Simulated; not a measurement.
# Charge state −1 of N_i (6-fold void) in AlN (F-43m), part 2 of 2

Aim: the structure, spin and electronic states of N_i (6-fold void) in AlN (F-43m) with charge −1. The model is a cell of 54 host atoms with 1 N put in.

Plane-wave PAW DFT, r2SCAN; relaxation and single points of a defect supercell at fixed charge in a uniform background.

So far. Step 2 (Geometry, r2SCAN): Among the atoms that came to bonding distance: N2–N55 1.52 Å (from 1.81).

### Step 3. Levels and charges at this geometry

Level of this step: plane-wave PAW DFT, r2SCAN; single point of a charged defect supercell on the structure relaxed with r2SCAN; PAW set soft_1.

Defect states can disperse in a cell of this size, so the energy is taken again at a 2×2×2 shifted mesh, on the relaxed structure. This run also reports how far each state near the gap is spread.

The sampling is now a 2×2×2 shifted mesh.

Input file qm1.point/input.yaml:

```yaml
crystal:
  checkpoint: "../qm1.relax.run"
  host: checkpoint
total_charge: -1
basis:
  ecutwfc: 500
  xc_grid: 2
hamiltonian:
  xc: r2scan
  pseudopotentials: { kind: paw, paw: { folder: soft_1 } }
kpoints:
  mp_grid: { grid: [2, 2, 2], shift: [0.5, 0.5, 0.5] }
scf:
  occupations: { method: fermi_dirac, width: 0.01 }
  max_iter: 100
output:
  forces: true
  eigenvalues: true
  charged_corrections:
    epsilon: 4.64
    static_epsilon: 8.51
    defect_position: [0.875, 0.208333, 0.208333]
  eigenstates: { localisation: true }
  populations: true
  band_densities: [{ bands: [v1, v1] }, { bands: [c1, c1] }]
  write_density: true
  write_potential: true
  volumetric_format: npy
  elf: true
checkpoint:
  read: "../qm1.relax.run"
  write: "../qm1.point.run"
  compress: false
  write_wavefunctions: false
  write_every: 100000
```

Launch:

```
$ dft run input.yaml --threads 4 --pin off --max-ram 7536MiB --backend cpu --events-out ev --progress --plain --runs-dir out
```

Numbers of over 12 decimals in the logs are rounded to 6 here.

The log of the run:

```text
[...]
crystal.checkpoint: the structure is that of <dir>, a `relax` run, at its step 12: its result, under r2scan at a charge of -1 e; 55 atoms read, 0 with a starting moment; crystal.structure_sha256 for this input is
[...]
Crystal: 55 atoms, lattice volume = 563.102 Å³
Basis set: ecut = 500 eV, 14331 PW (Γ), exchange–correlation on 144×144×144 points (8 copies of the dense FFT grid, shifted against one another)
Bands: 166, of which v1, the nominal top of the filled ones, is band 111 counted from 1 (110 counted from 0)
Symmetry: 1 space group operations
[...]
k-points: 4 of 8 (time reversal used)
[...]
Stability of the state it starts from, as read at its close in the unpolarized treatment: not read negative (Ritz values of 1 − χ₀K, real part plus size of imaginary part, from 0.98 to 1.3, by its mixing steps under no symmetry)
[...]
SCF iter   7: F=-25437.458677 eV  HF=-25437.458677 eV  |F-HF|=1.36e-8  |Δ(HF+E_count)|=   1.76e-8  Δρ=2.49e-6  dr2=2.78e-8  dr2_τ=4.31e-9  ethr=4.50e-11  ⟨swp⟩=19.2  Hψ=4745  notcnv=0
SCF 1 converged in 7 iterations: F = -25437.458677 eV  dr2 = 2.78e-8
[...]
SCF converged after 7 iterations
Free energy (F): -25437.458677 eV
[...]
Internal energy: -25437.458677 eV  (E = F + TS)
E sigma→0 (E₀):  -25437.458677 eV
Fermi energy:    10.182015 eV
[...]
--- Forces (eV/Å), atoms counted from 1 ---
  atom   1  Al     0.07907221     0.03381175     0.04821043
  atom   2  N     -0.18167526    -0.10865863    -0.09972406
  atom   3  Al     0.06119454    -0.02264384     0.06845175
  [... 3 atoms left out ...]
  atom   7  Al    -0.00456314     0.08245399    -0.07254256
  [... 1 atom left out ...]
  atom   9  Al    -0.03261322     0.04282352     0.03247471
  [... 30 atoms left out ...]
  atom  40  N     -0.06051527    -0.03343119    -0.10474294
  [... 3 atoms left out ...]
  atom  44  N     -0.08834008    -0.11695355    -0.01090839
  atom  45  Al    -0.02294732     0.03111118     0.04118139
  atom  46  N      0.03631721    -0.01029201    -0.02290679
  [... 8 atoms left out ...]
  atom  55  N      0.17076957     0.09205167     0.05692784
  max |Σ_I F_I| component: 1.89e-2 eV/Å
--- Charged-cell corrections in eV (Makov–Payne, q = -1.000 e, ε = 4.640 of the electrons, 8.510 with the ions) ---
[...]
E_corr1          = +0.542727  (monopole, q²α_M/2εL)
  F Makov-Payne    = n/a  (the rows are of the electrons' constant alone; dft place-levels tells what screens the charge)
[...]
--- Band table (eV) ---
[...]
[... further k-points left out ...]
--- Löwdin populations: 55 sites ---
  site symbol       q [e]
     0     Al      1.8846
     1      N      5.7281
     2     Al      1.8463
  [... 3 atoms left out ...]
     6     Al      1.8527
  [... 1 atom left out ...]
     8     Al      1.8884
  [... 30 atoms left out ...]
    39      N      6.0655
  [... 3 atoms left out ...]
    43      N      6.0683
    44     Al      1.8862
    45      N      6.0549
  [... 8 atoms left out ...]
    54      N      5.8305
  spilling = 0.008348 (of n_electrons = 222.000000)
--- Band densities, each state counted as filled ---
  window                                       electrons  max residual (eV)  cut levels
  bands: [v1, v1]                               2.000000             1.8e-9           0
  bands: [c1, c1]                               2.000000             1.8e-4           0
```

Elapsed: 60 s, on 4 threads of Intel Xeon Platinum 8259CL at 2.50GHz (Skylake/Cascade Lake), shared host; peak memory 2.6 GiB; 3.4 min of CPU time.

Under r2SCAN at a 2×2×2 shifted mesh the largest force component on this structure is 0.18 eV/Å, so it isn't at rest in these settings.

States next to the filling edge at the first k-point, on the run's own zero (eigenstates.tsv). The participation number counts the atoms that a state is spread over, of 55; bands count from 0.

| spin | band | energy (eV) | occupation | participation | largest share on | share |
| --- | --- | --- | --- | --- | --- | --- |
| both | 105 | 6.599 | 2.00 | 25.6 | N10 | 0.07 |
| both | 106 | 6.606 | 2.00 | 25.2 | N8 | 0.09 |
| both | 107 | 6.839 | 2.00 | 18.2 | N28 | 0.14 |
| both | 108 | 6.869 | 2.00 | 19.3 | N28 | 0.11 |
| both | 109 | 8.152 | 2.00 | 6.0 | N55 | 0.31 |
| both | 110 | 8.928 | 2.00 | 3.5 | N55 | 0.51 |
| both | 111 | 11.760 | 0.00 | 44.6 | Al7 | 0.05 |
| both | 112 | 11.919 | 0.00 | 48.4 | Al37 | 0.03 |
| both | 113 | 12.004 | 0.00 | 48.4 | Al17 | 0.04 |
| both | 114 | 12.200 | 0.00 | 50.9 | Al41 | 0.03 |
| both | 115 | 12.588 | 0.00 | 50.6 | Al1 | 0.03 |

Under r2SCAN at the first k-point of a 2×2×2 shifted mesh, the highest filled state is spread over 4 of 55 atoms, and the lowest empty one, 2.83 eV above it, is spread over 45 of 55 atoms.

Valence electrons by atom (Löwdin), nearest atoms first, with the excess over far atoms of the same element, which can also hold differences between inequivalent host sites (the log counts sites from 0):

| atom | distance from the centre (Å) | electrons | excess |
| --- | --- | --- | --- |
| N55 | 0.78 | 5.831 | -0.225 |
| Al45 | 1.57 | 1.886 | -0.012 |
| N2 | 1.89 | 5.728 | -0.327 |
| Al3 | 1.92 | 1.846 | -0.052 |
| N40 | 2.00 | 6.066 | 0.010 |
| Al7 | 2.01 | 1.853 | -0.045 |
| N44 | 2.08 | 6.068 | 0.013 |
| Al9 | 2.60 | 1.888 | -0.010 |

Smooth density of the highest filled band in the ac plane at fractional y = 0.208, through the centre, with atoms of N within 0.45 Å of it.

Ten steps, logarithmic in the rise over the least value, from '0' (0.0 Å⁻³) to '9' (1.4 Å⁻³), each cell a mean:
```
00000000000000000000000000
00000000000000000000000000
00000000000000000000000000
00000000000000000000000000
00000000000000000000000000
00000000000000000000000000
00000000000000000000000000
00000000000000000000000000
00000000000000000000000000
00000000000000000000000000
00000000000000000000000000
00000000000000000000000000
00000000000000000000000000
00000000000000000000000000
00000000000000000000000000
00000000000000000000000000
21000000000000000000122112
53100000000000000000135435
86310000000000000000136777
98520000000000000000025898
77531000000000000000013587
24421000000000000000001344
00110000000000000000000011
00000000000000000000000000
```
Columns run along a (9.3 Å), rows up along c (9.3 Å). Atoms in or near the plane, at fractional coordinates: N at (0.97, 0.18).

Smooth density of the lowest empty band in the ac plane at fractional y = 0.208, through the centre, with atoms of N within 0.45 Å of it.

Values in units of 1e-2 Å⁻³, 13 rows by 16 columns, each cell a mean:
```
0.4 0.2 0.3 0.7 0.8 0.6 0.2 0.2 0.6 0.9 0.7 0.3 0.2 0.5 0.8 0.7
0.4 0.1 0.1 0.3 0.6 0.5 0.2 0.1 0.3 0.7 0.7 0.4 0.1 0.2 0.5 0.6
0.2 0.1 0.1 0.2 0.2 0.2 0.1 0.0 0.1 0.2 0.3 0.3 0.1 0.0 0.1 0.3
0.1 0.3 0.8 1.0 0.8 0.3 0.1 0.2 0.4 0.4 0.3 0.1 0.3 0.3 0.3 0.2
0.3 0.3 1.1 1.8 1.8 1.0 0.2 0.3 0.7 0.9 0.8 0.4 0.3 0.6 0.7 0.6
0.4 0.1 0.4 1.2 1.7 1.2 0.4 0.1 0.4 0.7 0.8 0.4 0.1 0.3 0.6 0.6
0.3 0.1 0.0 0.3 0.6 0.7 0.3 0.1 0.1 0.2 0.4 0.3 0.1 0.0 0.2 0.3
0.1 0.1 0.2 0.2 0.2 0.2 0.1 0.1 0.2 0.2 0.1 0.1 0.1 0.0 0.1 0.2
0.1 0.3 0.8 1.0 0.8 0.4 0.1 0.3 0.7 0.9 0.8 0.3 0.1 0.1 0.1 0.1
0.1 0.2 0.9 1.5 1.5 0.9 0.3 0.2 0.7 1.3 1.4 0.9 0.2 0.1 0.4 0.5
0.6 0.1 0.2 0.7 1.1 0.9 0.3 0.1 0.2 0.7 1.1 0.8 0.3 0.1 0.4 1.0
0.4 0.1 0.1 0.2 0.3 0.4 0.2 0.1 0.1 0.2 0.3 0.3 0.1 0.1 0.1 0.2
0.1 0.1 0.3 0.4 0.4 0.3 0.1 0.2 0.4 0.4 0.3 0.1 0.3 0.4 0.4 0.3
```
Columns run along a (9.3 Å), rows up along c (9.3 Å). Atoms in or near the plane, at fractional coordinates: N at (0.97, 0.18).

ELF in the ac plane at fractional y = 0.208, through the centre, with atoms of N within 0.45 Å of it. It is the smooth field of the valence electrons, not physical close to the nuclei.

Values, 13 rows by 16 columns, each cell a mean:
```
0.06 0.07 0.06 0.04 0.10 0.30 0.46 0.42 0.19 0.08 0.21 0.42 0.45 0.28 0.08 0.05
0.11 0.04 0.04 0.06 0.16 0.14 0.07 0.06 0.06 0.10 0.16 0.08 0.06 0.06 0.07 0.18
0.58 0.23 0.05 0.07 0.38 0.61 0.33 0.08 0.05 0.20 0.57 0.44 0.12 0.04 0.11 0.50
0.84 0.72 0.26 0.07 0.36 0.79 0.79 0.40 0.09 0.19 0.68 0.83 0.57 0.15 0.09 0.52
0.54 0.63 0.42 0.12 0.14 0.46 0.63 0.51 0.18 0.09 0.36 0.64 0.63 0.32 0.08 0.22
0.08 0.10 0.10 0.07 0.08 0.09 0.10 0.10 0.07 0.07 0.08 0.10 0.13 0.10 0.06 0.08
0.29 0.09 0.05 0.06 0.24 0.37 0.16 0.06 0.05 0.14 0.35 0.21 0.07 0.06 0.08 0.29
0.73 0.48 0.12 0.06 0.33 0.75 0.64 0.22 0.06 0.18 0.63 0.68 0.25 0.06 0.07 0.38
0.44 0.67 0.41 0.10 0.18 0.61 0.78 0.56 0.16 0.11 0.48 0.70 0.36 0.19 0.27 0.26
0.58 0.25 0.21 0.10 0.07 0.14 0.25 0.24 0.12 0.06 0.12 0.21 0.17 0.51 0.79 0.74
0.73 0.57 0.08 0.07 0.24 0.26 0.09 0.05 0.04 0.14 0.31 0.17 0.06 0.37 0.82 0.38
0.66 0.56 0.11 0.07 0.45 0.75 0.54 0.15 0.05 0.23 0.69 0.69 0.31 0.08 0.36 0.62
0.28 0.24 0.08 0.05 0.35 0.77 0.83 0.55 0.14 0.17 0.64 0.84 0.72 0.29 0.06 0.14
```
Columns run along a (9.3 Å), rows up along c (9.3 Å). Atoms in or near the plane, at fractional coordinates: N at (0.97, 0.18).

From the caveats of place-levels on the r2SCAN run of this state at a 2×2×2 shifted mesh, each cut to its opening words:

- charge −1: its alignment with the host at atomic sites is doubtful: the mean over the far sites moves by +0.0574 eV from their farther parts to their nearer, more than [...]

### Step 4. What came out

```yaml
charge: −1
total_moment: none, the run has no spin polarisation
energy_gained_in_the_first_finished_relaxation_of_this_state_as_set_up: 8.10 eV, from the start as set up
largest_displacement_from_the_places_given_at_the_start: 0.78 Å
neighbours_of_n55: N 1.52, Al 1.74, Al 1.83, Al 2.18, Al 2.18, N 2.49, N 2.51 Å
correction_by_place_levels_image_charge_and_alignment_r2scan: 0.16 eV
highest_filled_state_at_the_first_k_point: spread over 4 of 55 atoms
lowest_empty_state_at_the_first_k_point: 2.83 eV above it, spread over 45 of 55 atoms
```

**Reading.** At charge −1 the cell relaxes by 8.10 eV from its start (a figure that depends in part on that start) in its first finished relaxation; after the last one (r2SCAN) atoms stand up to 0.78 Å from the places given at the start; at the first k-point the highest filled state is spread over 4 of 55 atoms and the lowest empty one lies 2.83 eV above it. place-levels (r2SCAN) holds charge −1 at 0 μB (lowest) and 2 μB (0.88 eV over the lowest), and puts (0/−1) at 3.42 eV and (−1/−2) at 4.05 eV above the valence top, with a gap of 3.92 eV. The energy fell by 8.100 eV from the randomly displaced start; against the sites as typed, N55 ends farthest off, by 0.78 Å, once the mean shift is taken out. N55 ends 0.78 Å from where it was put, so the defect's name tells the start alone. Against a neutral run at the same places, place-levels reads the difference in charge as narrow (1.06 Å where it is widest against the cell, wide from 1.31 Å); the carrier so read can be that of either run. Keep in mind: r2SCAN makes the gap too small and tends to spread out bound carriers; force components of up to 0.18 eV/Å remain in a run at the final settings.

[Logs are printed without paths, hosts, clocks, repeated set-up lines and the standing remarks that a program may print on its own settings, such as how far it seeks lower states.]

[Hosts, paths, dates, database ids (printed as entryN), source tags and the programs' standing remarks are cut or masked in the printed files.]

[A defect's name tells the site on which it was built; relaxed atoms can leave that site.]

[For some hosts the program warned that the k-mesh of the response run may be too coarse for force constants and the static dielectric constant; such warnings are not shown here.]
